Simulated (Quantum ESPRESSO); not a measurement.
## Collinear magnetic orders of Mn3SbN with Quantum ESPRESSO: run 1 (ferro +++)

Quantum ESPRESSO 7.5; PBE; plane waves with GBRV 1.5 PBE potentials, no spin-orbit coupling.

The signs are those of the starting moments on the seeded atoms, the atoms that are given a moment.

The input, pw.in:

```
&CONTROL
  calculation = 'scf'
  prefix = 'pwscf'
  outdir = './tmp'
  pseudo_dir = './pseudo'
  disk_io = 'nowf'
/
&SYSTEM
  ibrav = 0
  nat = 5
  ntyp = 3
  ecutwfc = 40
  ecutrho = 280
  nbnd = 48
  occupations = 'smearing'
  smearing = 'fd'
  degauss = 0.00734986
  nspin = 2
  starting_magnetization(1) = 0.2333
  starting_magnetization(2) = 0
  starting_magnetization(3) = 0
/
&ELECTRONS
  conv_thr = 1d-08
  electron_maxstep = 150
  mixing_beta = 0.3
/
ATOMIC_SPECIES
Mn     54.9380 mn_pbe_v1.5.uspp.F.UPF
Sb    121.7600 sb_pbe_v1.4.uspp.F.UPF
N      14.0070 n_pbe_v1.2.uspp.F.UPF
CELL_PARAMETERS angstrom
   3.9127120000    0.0000000000    0.0000000000
   0.0000000000    3.9127120000    0.0000000000
   0.0000000000    0.0000000000    3.9127120000
ATOMIC_POSITIONS crystal
Mn      0.0000000000    0.5000000000    0.0000000000
Mn      0.5000000000    0.0000000000    0.0000000000
Mn      0.0000000000    0.0000000000    0.5000000000
Sb      0.5000000000    0.5000000000    0.5000000000
N       0.0000000000    0.0000000000    0.0000000000
K_POINTS automatic
8 8 8 0 0 0
```

The run is started by

```sh
OMP_NUM_THREADS=1 mpirun -n 2 pw.x -nk 2 -in pw.in > pw.out
```

Before running it: what should come out for the spin moment in the atom's sphere?

The site moments add up to 4.06 μB, near the cell's 4.56 μB; the rest lies between the atoms. Symmetry leaves 3 kinds of site among the 5 atoms, and equivalent atoms carry values of equal size.

Spin density in the ac plane at fractional y = 0.000, with atoms of Mn and N within 0.2 Å of it.

Valence density in the ac plane at fractional y = 0.000, with atoms of Mn and N within 0.2 Å of it. It is the smooth field of the valence electrons, not physical close to the nuclei.

Spin moment in the atom's sphere by atom:

```csv
atom,spin moment in the atom's sphere (μB)
Mn1,1.41
Mn2,1.41
Mn3,1.41
Sb4,-0.09
N5,-0.08
```

Read from the output:

```yaml
magnetization: 4.562 μB
absolute_magnetization: 5.081 μB
final_state: ferromagnetic
```

Values in e/Å³, 14 rows by 14 columns, each cell a mean:
```
-0.1 -0.1  0.0  0.0  0.1  0.4  1.4  2.0  1.1  0.2  0.0  0.0  0.0 -0.1
 0.0  0.0  0.0  0.0  0.1  0.2  0.5  0.7  0.5  0.1  0.0  0.0  0.0  0.0
 0.0  0.0  0.0  0.0  0.0  0.1  0.1  0.1  0.1  0.0  0.0  0.0  0.0  0.0
 0.0  0.0  0.0  0.0  0.0  0.0  0.0  0.0  0.0  0.0  0.0  0.0  0.0  0.0
 0.2  0.2  0.1  0.0  0.0  0.0  0.0  0.0  0.0  0.0  0.0  0.0  0.1  0.2
 1.1  0.9  0.3  0.1  0.0  0.0  0.0  0.0  0.0  0.0  0.0  0.1  0.5  1.1
 2.3  1.6  0.4  0.1  0.0  0.0  0.0  0.0  0.0  0.0  0.0  0.1  0.7  2.0
 1.4  1.1  0.3  0.1  0.0  0.0  0.0  0.0  0.0  0.0  0.0  0.1  0.5  1.4
 0.4  0.4  0.2  0.0  0.0  0.0  0.0  0.0  0.0  0.0  0.0  0.1  0.2  0.4
 0.1  0.1  0.0  0.0  0.0  0.0  0.0  0.0  0.0  0.0  0.0  0.0  0.1  0.1
 0.0  0.0  0.0  0.0  0.0  0.0  0.1  0.1  0.1  0.0  0.0  0.0  0.0  0.0
 0.0  0.0  0.0  0.0  0.0  0.2  0.3  0.4  0.3  0.1  0.0  0.0  0.0  0.0
-0.1 -0.1  0.0  0.0  0.1  0.4  1.1  1.6  0.9  0.2  0.0  0.0  0.0 -0.1
-0.1 -0.1  0.0  0.0  0.1  0.4  1.4  2.3  1.1  0.2  0.0  0.0  0.0 -0.1
```
Columns run along a (3.9 Å), rows up along c (3.9 Å). Atoms in or near the plane, at fractional coordinates: Mn at (0.50, 0.00), Mn at (0.00, 0.50), N at (0.00, 0.00).

Values in e/Å³, 14 rows by 14 columns, each cell a mean:
```
 3  3  1  1  1  5 15 17 12  3  1  1  2  3
 2  2  1  1  1  2  6  8  5  1  1  1  1  2
 1  1  0  0  0  1  1  1  1  0  0  0  1  1
 1  1  0  0  0  0  0  0  0  0  0  0  1  1
 4  3  1  0  0  0  0  0  0  0  0  0  1  3
15 10  3  1  0  0  0  0  0  0  0  1  5 12
11 15  4  1  0  0  0  0  0  0  0  1  8 17
16 13  3  1  0  0  0  0  0  0  0  1  6 15
 7  4  1  0  0  0  0  0  0  0  0  1  2  5
 1  1  0  0  0  0  0  0  0  0  0  0  1  1
 1  1  0  0  0  0  1  1  1  0  0  0  1  1
 2  1  1  0  0  1  3  4  3  1  0  0  1  1
 3  3  1  1  1  4 13 15 10  3  1  1  2  3
 3  3  2  1  1  7 16 11 15  4  1  1  2  3
```
Columns run along a (3.9 Å), rows up along c (3.9 Å). Atoms in or near the plane, at fractional coordinates: Mn at (0.50, 0.00), Mn at (0.00, 0.50), N at (0.00, 0.00).

Measured cost of this study's runs, whether or not they are used above (Mn3SbN, 5 atoms, k-mesh 8×8×8, cutoff 544.2 eV), all on 2 MPI ranks of Arm Neoverse V2, shared host:

| program | run | level | runs | wall time |
| --- | --- | --- | --- | --- |
| Quantum ESPRESSO's pw.x | SCF | PBE, spin-polarised | 3 | 62 s to 2 min each |
| Quantum ESPRESSO's pw.x | SCF | PBE | 1 | 24 s |
| Quantum ESPRESSO's projwfc.x | projections | PBE, spin-polarised | 1 | 3.4 s |

Each time is that of one step. Some steps read the files of earlier runs, which need not all be listed here.

[Logs and program files are shortened in this print: banners, set-up blocks, solver, clock and traceback lines can be left out without a mark of their own.]

[Logs are printed without paths, hosts, clocks, repeated set-up lines and the standing remarks that a program may print on its own settings, such as how far it seeks lower states.]

[Hosts, paths, dates, database ids (printed as entryN), source tags and the programs' standing remarks are cut or masked in the printed files.]

[Where a cell is said to come from a database of computed structures, the database is the Materials Project.]
